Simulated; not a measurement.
# Angle-resolved view of trilayer T-HfS2

Wanted: the bands by layer, the work function or ionisation potential, and valence spectra of trilayer T-HfS2. Spin–orbit coupling is left out of the bands unless a step names it.

Program: an electronic-structure code. Level of theory: DFT, PBEsol, plane-wave PAW, default files, scalar-relativistic. Results are calculated unless marked as measured.

**1. The starting structure**

The cell holds 9 atoms: 6 S and 3 Hf. Cell: a = 3.640 Å, b = 3.640 Å, c = 29.970 Å, α = 90.0°, β = 90.0°, γ = 120.0°. It derives from HfS2. How the cell was made: sheets cut from a layered crystal; 3 sheets; fields of 0 to 0.4 V/Å follow. Regions: L1, 1 atom (1 S); L2, 1 atom (1 Hf); L3, 1 atom (1 S); mid, 1 atom (1 Hf); rest, 5 atoms (4 S and 1 Hf). Vacuum lies along c.

**2. Relaxing the atoms**

Levels and vacuum steps follow bond lengths, so the atoms are relaxed first. A dispersion term is on, which sets the spacing of the sheets.

The input, input.yaml:

```yaml
crystal:
  lattice:
    - [3.63966418, 0.0, 0.0]
    - [-1.81983209, 3.152041641, 0.0]
    - [0.0, 0.0, 29.9699311543]
  atoms:
    - { symbol: S, position: [0.333333333, 0.666666667, 0.749749175] }
    - { symbol: Hf, position: [0.0, 0.0, 0.702054601] }
    - { symbol: S, position: [0.666666667, 0.333333333, 0.654360026] }
    - { symbol: S, position: [0.333333333, 0.666666667, 0.547694574] }
    - { symbol: Hf, position: [0.0, 0.0, 0.5] }
    - { symbol: S, position: [0.666666667, 0.333333333, 0.452305426] }
    - { symbol: S, position: [0.333333333, 0.666666667, 0.345639974] }
    - { symbol: Hf, position: [0.0, 0.0, 0.297945399] }
    - { symbol: S, position: [0.666666667, 0.333333333, 0.250250825] }
kpoints:
  mp_grid: { grid: [6, 6, 1] }
scf:
  occupations: { method: fermi_dirac, width: 0.02 }
  n_extra_bands: 9
hamiltonian:
  xc: pbesol
  pseudopotentials: { kind: paw }
  dispersion: d3bj
output:
  forces: true
  write_potential: true
  volumetric_format: []
relax:
  f_tol: 0.03
  max_steps: 45
```

On the command line:

```
$ dft run input.yaml --threads 4 --pin off --max-ram 11264MiB --backend cpu --events-out ev --progress --plain --runs-dir out
```

Numbers of over 12 decimals in the logs are rounded to 6 here.

What it wrote:

```text
scf.n_extra_bands = 9 over 57 filled bands (N_el = 114.0): the run solves 66 bands
Engine: dft, aarch64-unknown-linux-gnu
Pseudopotentials: kind: paw
Pseudopotential: S, paw, valence charge 6, recommended cutoff 420 eV (normal), S.paw
Pseudopotential: Hf, paw, valence charge 26, recommended cutoff 420 eV (normal), Hf.paw
Functional definition: PBEsol
  exchange = pbesol_x
  correlation = pbesol_c
Crystal: 9 atoms, lattice volume = 343.826 Å³
Basis set: ecut = 420 eV, 6641 PW (Γ), exchange–correlation on 50×50×432 points (8 copies of the dense FFT grid, shifted against one another)
Bands: 66, of which v1, the nominal top of the filled ones, is band 57 counted from 1 (56 counted from 0)
Symmetry: 12 space group operations
Space group: P-3m1 (ITA 164), of the structure as read, at distance tolerance 7.0e-5 Å
k-points: 7 of 36
Non-local potential: S, projectors of the file, l = 0: 2, l = 1: 2, l = 2: 2
Non-local potential: Hf, projectors of the file, l = 0: 3, l = 1: 2, l = 2: 2, l = 3: 3
PAW form: soft (Blöchl's): semilocal exchange-correlation on the pseudo side does not see the compensation charge
PAW frozen core: S, regenerated for the run's functional, and the local potential with it (the file was generated under x = pbe(κ = 0.804, μ = 0.219515), c = pbe(β = 0.066725))
PAW frozen core: Hf, regenerated for the run's functional, and the local potential with it (the file was generated under x = pbe(κ = 0.804, μ = 0.219515), c = pbe(β = 0.066725))
PAW one-centre angular grid: S, 110 points (default); XC on 64 Gauss nodes
PAW one-centre angular grid: Hf, 590 points (default); XC on 64 Gauss nodes
Initial density: superposition of atomic densities (neutral atoms: chi_scale 0, normalization atom), corrected by the library's trained network
Initial wavefunctions: pseudopotential atomic-orbital guess
Functional: x = pbesol(κ = 0.804, μ = 0.123457), c = pbesol(β = 0.046)
SCF iter   1: F=—  HF=-52119.933152 eV  |F-HF|=—  |Δ(HF+E_count)|=         —  Δρ=4.10e-3  dr2=1.19e-1  ethr=1.77e-3  ⟨swp⟩=8.7  Hψ=1822  notcnv=0
preconditioner: auto → Resta (q_TF=auto, 2.270 Å⁻¹)  ε∞=4.0  [insulator: Δε(μ)=1.054 eV  Ē_g=11.016 eV  σ=0.020 eV  W_gap=1.00  n_scr=86 (ndim 8)  ℏωp=19.0 eV  f_vac=0.419  D(μ)=0.00/eV (n_scr^D=0)  ε∞_Penn≈4.0  vacuum switching on, ρ_ref=8.8e-3 e/Å³]
SCF iter   2: F=—  HF=-52119.909570 eV  |F-HF|=—  |Δ(HF+E_count)|=   2.36e-2  Δρ=1.05e-3  dr2=3.56e-3  ethr=1.04e-4  ⟨swp⟩=3.0  Hψ=840  notcnv=0  defer=21
SCF iter   3: F=—  HF=-52119.910408 eV  |F-HF|=—  |Δ(HF+E_count)|=   8.38e-4  Δρ=5.64e-4  dr2=9.43e-4  ethr=3.12e-6  ⟨swp⟩=2.0  Hψ=784  notcnv=0  defer=21
SCF iter   4: F=—  HF=-52119.910741 eV  |F-HF|=—  |Δ(HF+E_count)|=   3.33e-4  Δρ=2.40e-4  dr2=2.69e-4  ethr=8.28e-7  ⟨swp⟩=2.0  Hψ=754  notcnv=0  defer=21
iter 5 did not close the SCF: its close was put off for the readings that it lacked (scf_convergence_deferred on its scf_iter line)
SCF iter   5: F=-52119.910819 eV  HF=-52119.910806 eV  |F-HF|=1.31e-5  |Δ(HF+E_count)|=   6.49e-5  Δρ=5.41e-5  dr2=1.22e-5  ethr=2.36e-7  ⟨swp⟩=2.1  Hψ=759  notcnv=0  defer=21
SCF iter   6: F=-52119.910816 eV  HF=-52119.910822 eV  |F-HF|=6.29e-6  |Δ(HF+E_count)|=   1.60e-5  Δρ=2.70e-5  dr2=9.88e-6  ethr=1.07e-8  ⟨swp⟩=10.1  Hψ=4262  notcnv=0
SCF 1 converged in 6 iterations: F = -52119.910816 eV  dr2 = 9.88e-6
  greatest PAW one-centre occupation: 0.998 electrons in one spin orbital (limit 2), on the Hf atom at site 7 (counted from 0), in its partial waves of l = 3
relax step   1: F+E_penalty+E_count = -52119.91081551 eV  Δ(F+E_penalty+E_count) = +0.000e0 eV  max|allowed force component| = 9.914e-2 eV/Å  Δτ_max = 0.0000 Å  (6 SCF iters, dr2 threshold 2.25e-5 eV, accepted)
Initial density: handed on by an earlier stage of this run
Initial wavefunctions: those handed on with the density
iter 1 solved again at ethr=2.74e-4 eV; its pass at ethr=3.10e-3 eV (dr2=3.13e-1 eV) is discarded
SCF iter   1: F=—  HF=-52120.023210 eV  |F-HF|=—  |Δ(HF+E_count)|=         —  Δρ=9.99e-3  dr2=3.25e-1  ethr=2.74e-4  ⟨swp⟩=2.0  Hψ=1816  notcnv=0  defer=17
preconditioner: auto → Resta (q_TF=auto, 2.270 Å⁻¹)  ε∞=4.0  [insulator: Δε(μ)=1.170 eV  Ē_g=11.048 eV  σ=0.020 eV  W_gap=1.00  n_scr=86 (ndim 8)  ℏωp=19.0 eV  f_vac=0.426  D(μ)=0.00/eV (n_scr^D=0)  ε∞_Penn≈4.0  vacuum switching on, ρ_ref=8.9e-3 e/Å³]
SCF iter   2: F=—  HF=-52119.980436 eV  |F-HF|=—  |Δ(HF+E_count)|=   4.28e-2  Δρ=4.89e-3  dr2=7.83e-2  ethr=2.74e-4  ⟨swp⟩=2.9  Hψ=698  notcnv=0  defer=17
SCF iter   3: F=—  HF=-52119.972211 eV  |F-HF|=—  |Δ(HF+E_count)|=   8.23e-3  Δρ=2.69e-3  dr2=2.16e-2  ethr=6.87e-5  ⟨swp⟩=3.7  Hψ=784  notcnv=0  defer=20
SCF iter   4: F=—  HF=-52119.970527 eV  |F-HF|=—  |Δ(HF+E_count)|=   1.68e-3  Δρ=2.60e-4  dr2=2.18e-4  ethr=1.90e-5  ⟨swp⟩=2.6  Hψ=808  notcnv=0  defer=20
SCF iter   5: F=—  HF=-52119.970608 eV  |F-HF|=—  |Δ(HF+E_count)|=   8.10e-5  Δρ=8.62e-5  dr2=2.20e-5  ethr=1.92e-7  ⟨swp⟩=2.1  Hψ=820  notcnv=0  defer=20
SCF iter   6: F=—  HF=-52119.970813 eV  |F-HF|=—  |Δ(HF+E_count)|=   2.05e-4  Δρ=4.55e-5  dr2=1.19e-5  ethr=1.93e-8  ⟨swp⟩=2.0  Hψ=853  notcnv=0  defer=20
SCF iter   7: F=—  HF=-52119.970806 eV  |F-HF|=—  |Δ(HF+E_count)|=   6.37e-6  Δρ=1.14e-5  dr2=5.39e-7  ethr=1.04e-8  ⟨swp⟩=2.0  Hψ=841  notcnv=0  defer=20
SCF iter   8: F=-52119.970807 eV  HF=-52119.970807 eV  |F-HF|=4.75e-9  |Δ(HF+E_count)|=   2.50e-7  Δρ=3.63e-6  dr2=9.11e-8  ethr=8.77e-11  ⟨swp⟩=10.7  Hψ=3888  notcnv=0
SCF 2 converged in 8 iterations: F = -52119.970807 eV  dr2 = 9.11e-8
  greatest PAW one-centre occupation: 0.998 electrons in one spin orbital (limit 2), on the Hf atom at site 4 (counted from 0), in its partial waves of l = 3
relax step   2: F+E_penalty+E_count = -52119.97080669 eV  Δ(F+E_penalty+E_count) = -5.999e-2 eV  max|allowed force component| = 8.527e-2 eV/Å  Δτ_max = 0.1910 Å  (8 SCF iters, accepted)
SCF iter   1: F=—  HF=-52120.070682 eV  |F-HF|=—  |Δ(HF+E_count)|=         —  Δρ=9.96e-3  dr2=3.17e-1  ethr=2.92e-3  ⟨swp⟩=5.1  Hψ=1141  notcnv=0  defer=2
preconditioner: auto → Resta (q_TF=auto, 2.270 Å⁻¹)  ε∞=4.0  [insulator: Δε(μ)=1.163 eV  Ē_g=11.050 eV  σ=0.020 eV  W_gap=1.00  n_scr=86 (ndim 8)  ℏωp=19.0 eV  f_vac=0.435  D(μ)=0.00/eV (n_scr^D=0)  ε∞_Penn≈4.0  vacuum switching on, ρ_ref=8.9e-3 e/Å³]
SCF iter   2: F=—  HF=-52120.025225 eV  |F-HF|=—  |Δ(HF+E_count)|=   4.55e-2  Δρ=4.97e-3  dr2=7.64e-2  ethr=2.78e-4  ⟨swp⟩=2.9  Hψ=716  notcnv=0  defer=15
SCF iter   3: F=—  HF=-52120.017040 eV  |F-HF|=—  |Δ(HF+E_count)|=   8.18e-3  Δρ=2.70e-3  dr2=2.06e-2  ethr=6.70e-5  ⟨swp⟩=4.0  Hψ=740  notcnv=0  defer=16
SCF iter   4: F=—  HF=-52120.015488 eV  |F-HF|=—  |Δ(HF+E_count)|=   1.55e-3  Δρ=2.69e-4  dr2=3.35e-4  ethr=1.80e-5  ⟨swp⟩=2.4  Hψ=750  notcnv=0  defer=18
SCF iter   5: F=—  HF=-52120.015485 eV  |F-HF|=—  |Δ(HF+E_count)|=   2.87e-6  Δρ=1.23e-4  dr2=3.83e-5  ethr=2.94e-7  ⟨swp⟩=2.7  Hψ=895  notcnv=0  defer=18
SCF iter   6: F=—  HF=-52120.015667 eV  |F-HF|=—  |Δ(HF+E_count)|=   1.82e-4  Δρ=6.19e-5  dr2=1.07e-5  ethr=3.36e-8  ⟨swp⟩=2.6  Hψ=888  notcnv=0  defer=18
SCF iter   7: F=—  HF=-52120.015651 eV  |F-HF|=—  |Δ(HF+E_count)|=   1.54e-5  Δρ=1.82e-5  dr2=2.35e-6  ethr=9.37e-9  ⟨swp⟩=2.0  Hψ=751  notcnv=0  defer=18
SCF iter   8: F=—  HF=-52120.015652 eV  |F-HF|=—  |Δ(HF+E_count)|=   4.12e-7  Δρ=5.96e-6  dr2=1.72e-7  ethr=2.06e-9  ⟨swp⟩=2.0  Hψ=570  notcnv=0  defer=18
SCF iter   9: F=-52120.015652 eV  HF=-52120.015652 eV  |F-HF|=1.34e-9  |Δ(HF+E_count)|=   1.25e-7  Δρ=1.21e-6  dr2=1.18e-8  ethr=8.77e-11  ⟨swp⟩=10.3  Hψ=3525  notcnv=0
SCF 3 converged in 9 iterations: F = -52120.015652 eV  dr2 = 1.18e-8
relax step   3: F+E_penalty+E_count = -52120.01565171 eV  Δ(F+E_penalty+E_count) = -4.485e-2 eV  max|allowed force component| = 9.349e-2 eV/Å  Δτ_max = 0.1925 Å  (9 SCF iters, accepted)
[...]
relax step   4: F+E_penalty+E_count = -52120.02916502 eV  Δ(F+E_penalty+E_count) = -1.351e-2 eV  max|allowed force component| = 3.318e-2 eV/Å  Δτ_max = 0.1949 Å  (7 SCF iters, dr2 threshold 6.47e-6 eV, accepted)
SCF iter   1: F=—  HF=-52120.031367 eV  |F-HF|=—  |Δ(HF+E_count)|=         —  Δρ=1.54e-3  dr2=7.50e-3  ethr=6.17e-5  ⟨swp⟩=3.1  Hψ=1044  notcnv=0  defer=20
preconditioner: auto → Resta (q_TF=auto, 2.270 Å⁻¹)  ε∞=4.0  [insulator: Δε(μ)=1.060 eV  Ē_g=11.057 eV  σ=0.020 eV  W_gap=1.00  n_scr=86 (ndim 8)  ℏωp=19.0 eV  f_vac=0.444  D(μ)=0.00/eV (n_scr^D=0)  ε∞_Penn≈4.0  vacuum switching on, ρ_ref=8.9e-3 e/Å³]
SCF iter   2: F=—  HF=-52120.030310 eV  |F-HF|=—  |Δ(HF+E_count)|=   1.06e-3  Δρ=7.58e-4  dr2=1.83e-3  ethr=6.58e-6  ⟨swp⟩=2.0  Hψ=654  notcnv=0  defer=21
SCF iter   3: F=—  HF=-52120.030111 eV  |F-HF|=—  |Δ(HF+E_count)|=   1.99e-4  Δρ=4.16e-4  dr2=5.24e-4  ethr=1.61e-6  ⟨swp⟩=2.0  Hψ=573  notcnv=0  defer=21
SCF iter   4: F=—  HF=-52120.030070 eV  |F-HF|=—  |Δ(HF+E_count)|=   4.16e-5  Δρ=4.23e-5  dr2=9.21e-6  ethr=4.60e-7  ⟨swp⟩=2.3  Hψ=681  notcnv=0  defer=21
SCF iter   5: F=—  HF=-52120.030285 eV  |F-HF|=—  |Δ(HF+E_count)|=   2.15e-4  Δρ=1.61e-5  dr2=1.27e-6  ethr=8.08e-9  ⟨swp⟩=2.9  Hψ=845  notcnv=0  defer=23
SCF iter   6: F=—  HF=-52120.030285 eV  |F-HF|=—  |Δ(HF+E_count)|=   1.13e-8  Δρ=6.16e-6  dr2=1.29e-7  ethr=1.11e-9  ⟨swp⟩=2.0  Hψ=791  notcnv=0  defer=23
SCF iter   7: F=-52120.030285 eV  HF=-52120.030285 eV  |F-HF|=4.16e-8  |Δ(HF+E_count)|=   3.63e-8  Δρ=2.47e-6  dr2=2.94e-8  ethr=8.77e-11  ⟨swp⟩=10.1  Hψ=3655  notcnv=0
SCF 5 converged in 7 iterations: F = -52120.030285 eV  dr2 = 2.94e-8
relax step   5: F+E_penalty+E_count = -52120.03028500 eV  Δ(F+E_penalty+E_count) = -1.120e-3 eV  max|allowed force component| = 3.840e-3 eV/Å  Δτ_max = 0.0291 Å  (7 SCF iters, accepted)
NSCF: frozen V_eff on 7 k-points
the band table was solved once a step of the walk had ended and its energy, with any forces and stress, was formed, with the checks that follow a solve (2370 applications of the Hamiltonian). They found nothing against the state; the energy, forces and stress were not computed again (output.eigenvalues in the input reference)
SCF converged after 7 iterations
Free energy (F): -52120.030285 eV
Harris-Foulkes:  -52120.030285 eV  (|F-HF|=4.16e-8)
Internal energy: -52120.030285 eV  (E = F + TS)
E sigma→0 (E₀):  -52120.030285 eV
Fermi energy:    3.180603 eV
--- Per-component energies (eV) ---
  E_band       = -1356.305645
  E_kinetic    = 1903.904182
  E_local      = -135170.716386  (includes V_loc(G=0)·N_el)
  E_nonlocal   = -3542.658590
  E_hartree    = 66269.148054
  E_xc         = -1468.842866
  E_vxc        = -1320.744824  (∫ρ·V_xc dr)
  E_paw        = -23924.306108  (= ΣΔE_a)
  E_vpaw       = 4235.625482  (= ΣTr[D̂ρ^β])
  E_aug_tail   = 0.000005  (compensation charges beyond the density's cutoff)
  E_ewald      = 43811.779896
  E_disp       = -2.463444  (pairwise vdW)
  E_core_change = 4.124971  (= ΣΔE_core)
  E_smearing   = -0.000000  (= −TS)
  E_closure    = 0.000000  (closes the sum)
  Σ components = -52120.030285   (vs F -52120.030285, Δ=0.00e0)
--- Forces (eV/Å), atoms counted from 1 ---
  atom   1  S      0.00000000    -0.00000000     0.00253377
  atom   2  Hf    -0.00000000     0.00000000     0.00384010
  atom   3  S      0.00000000     0.00000000     0.00075511
  atom   4  S      0.00000000    -0.00000000     0.00250357
  atom   5  Hf    -0.00000000     0.00000000     0.00000000
  atom   6  S      0.00000000     0.00000000    -0.00250357
  atom   7  S      0.00000000    -0.00000000    -0.00075511
  atom   8  Hf    -0.00000000    -0.00000000    -0.00384010
  atom   9  S      0.00000000     0.00000000    -0.00253377
  max |Σ_I F_I| component: 1.85e-17 eV/Å
--- Band table (eV; the first three rows and the last of 7) ---
  k-point 0: bands = [... 53 lower, 2.4760, 2.5497, 2.5497, 2.6618, 4.4454, 4.4454, 4.4843, 4.4843, ... 5 higher]
  k-point 1: bands = [... 53 lower, 1.8740, 1.9794, 2.1823, 2.5912, 4.3332, 4.3890, 4.4255, 5.2554, ... 5 higher]
  k-point 2: bands = [... 53 lower, 1.4045, 1.5259, 1.6676, 2.0856, 3.8977, 3.9257, 3.9461, 6.1225, ... 5 higher]
  k-point 6: bands = [... 53 lower, 0.7269, 0.8760, 0.8760, 1.0245, 5.0367, 5.1663, 5.2683, 5.9676, ... 5 higher]
--- Relaxed structure (5 steps of the walk, 5 accepted, 0 SCFs on fresh bases) ---
  F+E_penalty+E_count = -52120.03028500 eV   max|allowed force component| = 3.840e-3 eV/Å
  atoms:
    - { symbol: S, position: [0.333333, 0.666667, 0.731842] }
    - { symbol: Hf, position: [-1.0722212877488972e-17, 0, 0.684462] }
    - { symbol: S, position: [0.666667, 0.333333, 0.637109] }
    - { symbol: S, position: [0.333333, 0.666667, 0.547259] }
    - { symbol: Hf, position: [0, 0, 0.5] }
    - { symbol: S, position: [0.666667, 0.333333, 0.452741] }
    - { symbol: S, position: [0.333333, 0.666667, 0.362891] }
    - { symbol: Hf, position: [1.0722212877488992e-17, 0, 0.315538] }
    - { symbol: S, position: [0.666667, 0.333333, 0.268158] }
```

Wall time 10 s (4 threads of Arm Neoverse V2, shared host); peak memory 0.88 GiB.

Step by step:

| step | energy less that of the first step (eV) | largest force component (eV/Å) |
| --- | --- | --- |
| 1 | 0.0000 | 0.0991 |
| 2 | -0.0600 | 0.0853 |
| 3 | -0.1048 | 0.0935 |
| 4 | -0.1183 | 0.0332 |
| 5 | -0.1195 | 0.0038 |

The run keeps the 12 symmetry operations that it works with, so distortions that break them were not tested.

The atoms that moved most (Å):

```csv
atom,dx,dy,dz,length
S1,0.000,0.000,-0.537,0.537
S9,0.000,0.000,0.537,0.537
Hf8,0.000,0.000,0.527,0.527
Hf2,0.000,0.000,-0.527,0.527
S3,0.000,0.000,-0.517,0.517
S7,0.000,0.000,0.517,0.517
S4,0.000,0.000,-0.013,0.013
S6,0.000,0.000,0.013,0.013
```

A gap read on the k-mesh alone can miss the band edges.

Numbers from this step:

| Property | Result |
| --- | --- |
| free energy | -52120.0303 eV |
| Fermi energy | 3.181 eV |
| symmetry operations | 12 |
| gap on the k-mesh | 1.061 eV |
| ionisation potential, upper face | 6.244 eV |
| upper vacuum level less the lowest empty level (Kohn–Sham affinity) | 5.183 eV |
| ionisation potential, lower face | 6.244 eV |

The relaxation ends 13 meV an atom lower, with a largest force component of 0.0038 eV/Å.

[end of part 1 of 4]

[Logs are printed without paths, hosts, clocks, repeated set-up lines and the standing remarks that a program may print on its own settings, such as how far it seeks lower states.]

[Hosts, paths, dates, database ids (printed as entryN), source tags and the programs' standing remarks are cut or masked in the printed files.]

[Maps of the electrostatic potential energy from the program leave out the sawtooth potential of an applied field or a dipole correction, so their vacuum need not be flat; work functions include it.]
